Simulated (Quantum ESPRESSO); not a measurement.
# Phonon transport in SrCl2 (Fm-3m) with pw.x and phono3py, part 2 of 5

Aim: the lattice thermal conductivity of SrCl2, from forces on displaced supercells.

Measurements to reproduce:
- thermal conductivity 2.3 W/m/K near room temperature (given in “Predicting the lattice thermal conductivity of solids by solving the Boltzmann transport equation: AFLOW - AAPL an automated, accurate and efficient framework”, 2017, arXiv:1611.05481)

Quantum ESPRESSO 7.5; DFT LDA, scalar-relativistic, plane waves, GBRV ultrasoft pseudopotentials.

So far. Step 2 (A first coarse run): The start is under -2.9 GPa at this level and looks like an insulator or semiconductor on this mesh.

### Step 3. Finding the static equilibrium

Phonons are second derivatives about a minimum, so cell and atoms are relaxed first, inside the symmetry of the start.

The input, relax.in:

```
&CONTROL
  calculation   = 'vc-relax'
  prefix        = 'x'
  outdir        = './tmp'
  pseudo_dir    = './pseudo'
  tprnfor       = .true.
  tstress       = .true.
  forc_conv_thr = 2.0d-05
  etot_conv_thr = 1.0d-07
  nstep         = 40
/
&SYSTEM
  ibrav       = 0
  nat         = 3
  ntyp        = 2
  ecutwfc     = 40.0
  ecutrho     = 240.0
  occupations = 'fixed'
  nbnd        = 14
/
&ELECTRONS
  conv_thr         = 1.0d-11
  mixing_beta      = 0.7
  electron_maxstep = 100
/
&IONS
/
&CELL
  press_conv_thr = 0.1
/
ATOMIC_SPECIES
 Sr     87.6200  Sr.upf
 Cl     35.4500  Cl.upf
CELL_PARAMETERS angstrom
     0.000000000    3.488350000    3.488350000
     3.488350000    0.000000000    3.488350000
     3.488350000    3.488350000    0.000000000
ATOMIC_POSITIONS crystal
 Sr     0.000000000   0.000000000   0.000000000
 Cl     0.250000000   0.250000000   0.250000000
 Cl     0.750000000   0.750000000   0.750000000
K_POINTS automatic
 6 6 6 0 0 0
```

Run with:

```console
$ OMP_NUM_THREADS=1 mpirun -n 8 pw.x -nk 8 -in relax.in > relax.out
```

The program printed:

```text
[banner, memory and clock lines left out]
Program PWSCF v.7.5

     Message from routine setup:
     using ibrav=0 with symmetry is DISCOURAGED, use correct ibrav instead

     G-vector sticks info

     bravais-lattice index     =            0
     lattice parameter (alat)  =       9.3225  a.u.
     unit-cell volume          =     572.9105 (a.u.)^3
     number of atoms/cell      =            3
     number of atomic types    =            2
     number of electrons       =        24.00
     number of Kohn-Sham states=           14
     kinetic-energy cutoff     =      40.0000  Ry
     charge density cutoff     =     240.0000  Ry
     scf convergence threshold =      1.0E-11
     mixing beta               =       0.7000
     number of iterations used =            8  plain     mixing
     energy convergence thresh.=      1.0E-07
     force convergence thresh. =      2.0E-05
     press convergence thresh. =      1.0E-01
     Exchange-correlation=  SLA  PZ   NOGX NOGC
                           (   1   1   0   0   0   0   0)
     nstep                     =           40

     celldm(1)=   9.322533  celldm(2)=   0.000000  celldm(3)=   0.000000
     celldm(4)=   0.000000  celldm(5)=   0.000000  celldm(6)=   0.000000

     crystal axes: (cart. coord. in units of alat)
               a(1) = (   0.000000   0.707107   0.707107 )
               a(2) = (   0.707107   0.000000   0.707107 )
               a(3) = (   0.707107   0.707107   0.000000 )

     reciprocal axes: (cart. coord. in units 2 pi/alat)
               b(1) = ( -0.707107  0.707107  0.707107 )
               b(2) = (  0.707107 -0.707107  0.707107 )
               b(3) = (  0.707107  0.707107 -0.707107 )

     PseudoPot. # 1 for Sr read from file:
     ./pseudo/Sr.upf
     Pseudo is Ultrasoft + core correction, Zval = 10.0
     Using radial grid of  883 points,  6 beta functions with:
                l(1) =   0
                l(2) =   0
                l(3) =   1
                l(4) =   1
                l(5) =   2
                l(6) =   2
     Q(r) pseudized with  6 coefficients,  rinner =    1.400   1.400   1.400
                                                       1.400   1.400

     PseudoPot. # 2 for Cl read from file:
     ./pseudo/Cl.upf
     Pseudo is Ultrasoft + core correction, Zval =  7.0
     Using radial grid of  909 points,  6 beta functions with:
                l(1) =   0
                l(2) =   0
                l(3) =   1
                l(4) =   1
                l(5) =   2
                l(6) =   2
     Q(r) pseudized with  8 coefficients,  rinner =    1.300   1.300   1.300
                                                       1.300   1.300

     atomic species   valence    mass     pseudopotential
     Sr               10.00    87.62000     Sr( 1.00)
     Cl                7.00    35.45000     Cl( 1.00)

     48 Sym. Ops., with inversion, found

   Cartesian axes

     site n.     atom                  positions (alat units)
         1        Sr     tau(   1) = (   0.0000000   0.0000000   0.0000000  )
         2        Cl     tau(   2) = (   0.3535534   0.3535534   0.3535534  )
         3        Cl     tau(   3) = (   1.0606602   1.0606602   1.0606602  )

     number of k points=    16
                       cart. coord. in units 2pi/alat
        k(    1) = (   0.0000000   0.0000000   0.0000000), wk =   0.0092593
        k(    2) = (   0.1178511   0.1178511  -0.1178511), wk =   0.0740741
        k(    3) = (   0.2357023   0.2357023  -0.2357023), wk =   0.0740741
        k(    4) = (  -0.3535534  -0.3535534   0.3535534), wk =   0.0370370
        k(    5) = (   0.2357023   0.0000000  -0.0000000), wk =   0.0555556
        k(    6) = (   0.3535534   0.1178511  -0.1178511), wk =   0.2222222
        k(    7) = (  -0.2357023  -0.4714045   0.4714045), wk =   0.2222222
        k(    8) = (  -0.1178511  -0.3535534   0.3535534), wk =   0.2222222
        k(    9) = (   0.0000000  -0.2357023   0.2357023), wk =   0.1111111
        k(   10) = (   0.4714045   0.0000000  -0.0000000), wk =   0.0555556
        k(   11) = (  -0.1178511  -0.5892557   0.5892557), wk =   0.2222222
        k(   12) = (  -0.0000000  -0.4714045   0.4714045), wk =   0.1111111
        k(   13) = (  -0.7071068   0.0000000   0.0000000), wk =   0.0277778
        k(   14) = (  -0.2357023  -0.4714045   0.7071068), wk =   0.2222222
        k(   15) = (  -0.1178511  -0.3535534   0.5892557), wk =   0.2222222
        k(   16) = (  -0.7071068   0.2357023   0.0000000), wk =   0.1111111

     Dense  grid:    35845 G-vectors     FFT dimensions: (  45,  45,  45)

     Smooth grid:    19603 G-vectors     FFT dimensions: (  40,  40,  40)

     Check: negative core charge=   -0.000003

     Initial potential from superposition of free atoms

     starting charge      23.9729, renormalised to      24.0000

     negative rho (up, down):  9.187E-02 0.000E+00
     Starting wfcs are   21 randomized atomic wfcs

     per-process dynamical memory:    41.4 Mb

     Self-consistent Calculation

     iteration #  1     ecut=    40.00 Ry     beta= 0.70
     Davidson diagonalization with overlap
     ethr =  1.00E-02,  avg # of iterations =  3.3

     Threshold (ethr) on eigenvalues was too large:
     Diagonalizing with lowered threshold

     Davidson diagonalization with overlap
     ethr =  5.57E-04,  avg # of iterations =  1.3

     negative rho (up, down):  9.329E-02 0.000E+00

     total energy              =    -137.29722831 Ry
     estimated scf accuracy    <       0.12654337 Ry

     iteration #  2     ecut=    40.00 Ry     beta= 0.70
     Davidson diagonalization with overlap
     ethr =  5.27E-04,  avg # of iterations =  3.1

     negative rho (up, down):  9.302E-02 0.000E+00

     total energy              =    -137.33642887 Ry
     estimated scf accuracy    <       0.03353382 Ry

     iteration #  3     ecut=    40.00 Ry     beta= 0.70
     Davidson diagonalization with overlap
     ethr =  1.40E-04,  avg # of iterations =  2.0

     negative rho (up, down):  9.322E-02 0.000E+00

     total energy              =    -137.34206419 Ry
     estimated scf accuracy    <       0.00062264 Ry

     iteration #  4     ecut=    40.00 Ry     beta= 0.70
     Davidson diagonalization with overlap
     ethr =  2.59E-06,  avg # of iterations =  7.1

     negative rho (up, down):  9.318E-02 0.000E+00

     total energy              =    -137.34226690 Ry
     estimated scf accuracy    <       0.00015900 Ry

     iteration #  5     ecut=    40.00 Ry     beta= 0.70
     Davidson diagonalization with overlap
     ethr =  6.63E-07,  avg # of iterations =  2.0

     negative rho (up, down):  9.316E-02 0.000E+00

[...]
Pseudo is Ultrasoft + core correction, Zval =  7.0
     Using radial grid of  909 points,  6 beta functions with:
                l(1) =   0
                l(2) =   0
                l(3) =   1
                l(4) =   1
                l(5) =   2
                l(6) =   2
     Q(r) pseudized with  8 coefficients,  rinner =    1.300   1.300   1.300
                                                       1.300   1.300

     atomic species   valence    mass     pseudopotential
     Sr               10.00    87.62000     Sr( 1.00)
     Cl                7.00    35.45000     Cl( 1.00)

     48 Sym. Ops., with inversion, found

   Cartesian axes

     site n.     atom                  positions (alat units)
         1        Sr     tau(   1) = (   0.0000000  -0.0000000   0.0000000  )
         2        Cl     tau(   2) = (   0.3445455   0.3445455   0.3445455  )
         3        Cl     tau(   3) = (   1.0336365   1.0336365   1.0336365  )

     number of k points=    16
                       cart. coord. in units 2pi/alat
[...]
k(    9) = (  -0.0000000  -0.2418645   0.2418645), wk =   0.1111111
        k(   10) = (   0.4837290  -0.0000000   0.0000000), wk =   0.0555556
        k(   11) = (  -0.1209323  -0.6046613   0.6046613), wk =   0.2222222
        k(   12) = (  -0.0000000  -0.4837290   0.4837290), wk =   0.1111111
        k(   13) = (  -0.7255935  -0.0000000   0.0000000), wk =   0.0277778
        k(   14) = (  -0.2418645  -0.4837290   0.7255935), wk =   0.2222222
        k(   15) = (  -0.1209323  -0.3627968   0.6046613), wk =   0.2222222
        k(   16) = (  -0.7255935   0.2418645   0.0000000), wk =   0.1111111

     Dense  grid:    33319 G-vectors     FFT dimensions: (  45,  45,  45)

     Smooth grid:    18149 G-vectors     FFT dimensions: (  40,  40,  40)

     Check: negative core charge=   -0.000003

     Initial potential from superposition of free atoms

     starting charge      23.9729, renormalised to      24.0000

[...]
Starting wfcs are   21 randomized atomic wfcs

     per-process dynamical memory:    42.2 Mb

     Self-consistent Calculation

[...]
total energy              =    -137.34668768 Ry
[...]
iteration #  6     ecut=    40.00 Ry     beta= 0.70
     Davidson diagonalization with overlap
     ethr =  2.46E-08,  avg # of iterations =  3.4

[...]
total energy              =    -137.34669073 Ry
     estimated scf accuracy    <       0.00000169 Ry

     iteration #  7     ecut=    40.00 Ry     beta= 0.70
     Davidson diagonalization with overlap
     ethr =  7.04E-09,  avg # of iterations =  2.0

[...]
total energy              =    -137.34669084 Ry
     estimated scf accuracy    <       0.00000014 Ry

     iteration #  8     ecut=    40.00 Ry     beta= 0.70
     Davidson diagonalization with overlap
     ethr =  5.78E-10,  avg # of iterations =  4.0

     negative rho (up, down):  9.375E-02 0.000E+00

     total energy              =    -137.34669092 Ry
     estimated scf accuracy    <       0.00000006 Ry

     iteration #  9     ecut=    40.00 Ry     beta= 0.70
     Davidson diagonalization with overlap
     ethr =  2.46E-10,  avg # of iterations =  2.0

     negative rho (up, down):  9.375E-02 0.000E+00

     total energy              =    -137.34669093 Ry
     estimated scf accuracy    <          4.6E-10 Ry

     iteration # 10     ecut=    40.00 Ry     beta= 0.70
     Davidson diagonalization with overlap
     ethr =  1.91E-12,  avg # of iterations =  6.4

     negative rho (up, down):  9.375E-02 0.000E+00

     total energy              =    -137.34669094 Ry
     estimated scf accuracy    <          1.2E-09 Ry

     iteration # 11     ecut=    40.00 Ry     beta= 0.70
     Davidson diagonalization with overlap
     ethr =  1.91E-12,  avg # of iterations =  2.9

     negative rho (up, down):  9.375E-02 0.000E+00

     total energy              =    -137.34669094 Ry
     estimated scf accuracy    <          5.0E-12 Ry

     iteration # 12     ecut=    40.00 Ry     beta= 0.70
     Davidson diagonalization with overlap
     ethr =  1.00E-13,  avg # of iterations =  2.1

     negative rho (up, down):  9.375E-02 0.000E+00

     total energy              =    -137.34669094 Ry
     estimated scf accuracy    <          1.7E-12 Ry

     iteration # 13     ecut=    40.00 Ry     beta= 0.70
     Davidson diagonalization with overlap
     ethr =  1.00E-13,  avg # of iterations =  1.0

     negative rho (up, down):  9.375E-02 0.000E+00

     End of self-consistent calculation

          k = 0.0000 0.0000 0.0000 (  2229 PWs)   bands (ev):

[...]
k = 0.1209 0.1209-0.1209 (  2244 PWs)   bands (ev):

[...]
k = 0.2419 0.2419-0.2419 (  2247 PWs)   bands (ev):

[...]
k = 0.2419-0.0000 0.0000 (  2249 PWs)   bands (ev):

[...]
k = 0.3628 0.1209-0.1209 (  2266 PWs)   bands (ev):

[...]
k =-0.2419-0.4837 0.4837 (  2261 PWs)   bands (ev):

[...]
k =-0.1209-0.3628 0.3628 (  2278 PWs)   bands (ev):

[...]
k =-0.0000-0.2419 0.2419 (  2263 PWs)   bands (ev):

   -28.7963 -11.1733 -10.9335 -10.8804  -9.3029  -8.9040   1.2811   1.6301
[...]
k = 0.4837-0.0000 0.0000 (  2269 PWs)   bands (ev):

   -28.7940 -11.3506 -10.9104 -10.9104  -9.0558  -8.9472   1.0694   1.4671
[...]
k =-0.1209-0.6047 0.6047 (  2268 PWs)   bands (ev):

   -28.7926 -11.3760 -10.9974 -10.9159  -9.0670  -8.7974   0.7616   1.5271
[...]
k =-0.0000-0.4837 0.4837 (  2285 PWs)   bands (ev):

   -28.7926 -11.2435 -11.1637 -10.9070  -8.9936  -8.8464   0.9168   1.5168
     1.8798   2.6032   2.9601   3.4792   9.4893  10.8733

          k =-0.7256-0.0000 0.0000 (  2272 PWs)   bands (ev):

   -28.7921 -11.4498 -10.9236 -10.9236  -9.1454  -8.7024   0.5086   1.5865
     1.5865   3.2162   3.2162   3.6928   8.7934  10.7221

          k =-0.2419-0.4837 0.7256 (  2268 PWs)   bands (ev):

   -28.7935 -11.2934 -11.0316 -10.9057  -8.9759  -8.9625   1.2296   1.2962
     1.8392   2.6964   2.9012   3.3463   9.5189  10.4077

          k =-0.1209-0.3628 0.6047 (  2260 PWs)   bands (ev):

   -28.7926 -11.2545 -11.1470 -10.9131  -8.9917  -8.8480   1.0487   1.2311
     2.1855   2.3514   3.2211   3.3156   9.6303  10.5071

          k =-0.7256 0.2419 0.0000 (  2266 PWs)   bands (ev):

   -28.7921 -11.3383 -11.0801 -10.9242  -9.0092  -8.7926   0.7210   1.3085
     1.9325   2.7346   3.2851   3.6095   9.3187  10.7776

     highest occupied, lowest unoccupied level (ev):     3.6928    8.7934

!    total energy              =    -137.34669094 Ry
     estimated scf accuracy    <          9.1E-14 Ry

     The total energy is the sum of the following terms:
     one-electron contribution =     -25.73562807 Ry
     hartree contribution      =      22.01965329 Ry
     xc contribution           =     -37.18579240 Ry
     ewald contribution        =     -96.44492375 Ry

     convergence has been achieved in  13 iterations

     negative rho (up, down):  9.375E-02 0.000E+00

     Forces acting on atoms (cartesian axes, Ry/au):

     atom    1 type  1   force =     0.00000000   -0.00000000   -0.00000000
     atom    2 type  2   force =     0.00000000   -0.00000000   -0.00000000
     atom    3 type  2   force =     0.00000000    0.00000000   -0.00000000

     Total force =     0.000000     Total SCF correction =     0.000000

     Computing stress (Cartesian axis) and pressure

     negative rho (up, down):  9.375E-02 0.000E+00
          total   stress  (Ry/bohr**3)                   (kbar)     P=       -0.05
  -0.00000032   0.00000000   0.00000000           -0.05        0.00        0.00
   0.00000000  -0.00000032   0.00000000            0.00       -0.05        0.00
   0.00000000   0.00000000  -0.00000032            0.00        0.00       -0.05

     XML data file, charge density, pseudopotentials, collected wavefunctions
```

The job ended after 15 s (8 MPI ranks of Arm Neoverse V2, shared host).

The steps of the relaxation:

```csv
step,energy less that of the first step (eV),largest force (eV/Å),volume (Å³)
1,0.0000,0.0000,84.90
2,-0.0204,0.0000,83.66
3,-0.0434,0.0000,81.82
4,-0.0599,0.0000,79.12
5,-0.0604,0.0000,78.53
6,-0.0604,0.0000,78.57
7,-0.0604,0.0000,78.57
8,-0.0599,0.0000,78.57
```

```csv
"conventional cell, symmetrised",before,after,change
a (Å),6.977,6.799,-2.5 %
b (Å),6.977,6.799,-2.5 %
c (Å),6.977,6.799,-2.5 %
volume (Å³/atom),28.30,26.19,-7.5 %
```

The relaxed structure:

```cif
data_structure
_symmetry_space_group_name_H-M 'P 1'
_symmetry_Int_Tables_number 1
_cell_length_a 4.8076
_cell_length_b 4.8076
_cell_length_c 4.8076
_cell_angle_alpha 60.000
_cell_angle_beta 60.000
_cell_angle_gamma 60.000
_cell_volume 78.57
loop_
_atom_site_label
_atom_site_type_symbol
_atom_site_fract_x
_atom_site_fract_y
_atom_site_fract_z
_atom_site_occupancy
Sr1 Sr 0.00000 0.00000 0.00000 1
Cl2 Cl 0.25000 0.25000 0.25000 1
Cl3 Cl 0.75000 0.75000 0.75000 1
```

Numbers from this step:

```yaml
volume_per_atom: 26.19 Å³
pressure: -0.005 GPa
gap_on_the_k_mesh: 5.101 eV
```

After the last step pw.x solved the final cell once more on a basis chosen for it, which moves the energy without moving the atoms.

(Part 2 of 5 ends here.)

[Logs are printed without paths, hosts, clocks, repeated set-up lines and the standing remarks that a program may print on its own settings, such as how far it seeks lower states.]

[Hosts, paths, dates, database ids (printed as entryN), source tags and the programs' standing remarks are cut or masked in the printed files.]

[A step with changed settings may run another functional than the one named; its input shows which.]

[Of the runs on displaced cells, only some may be shown.]
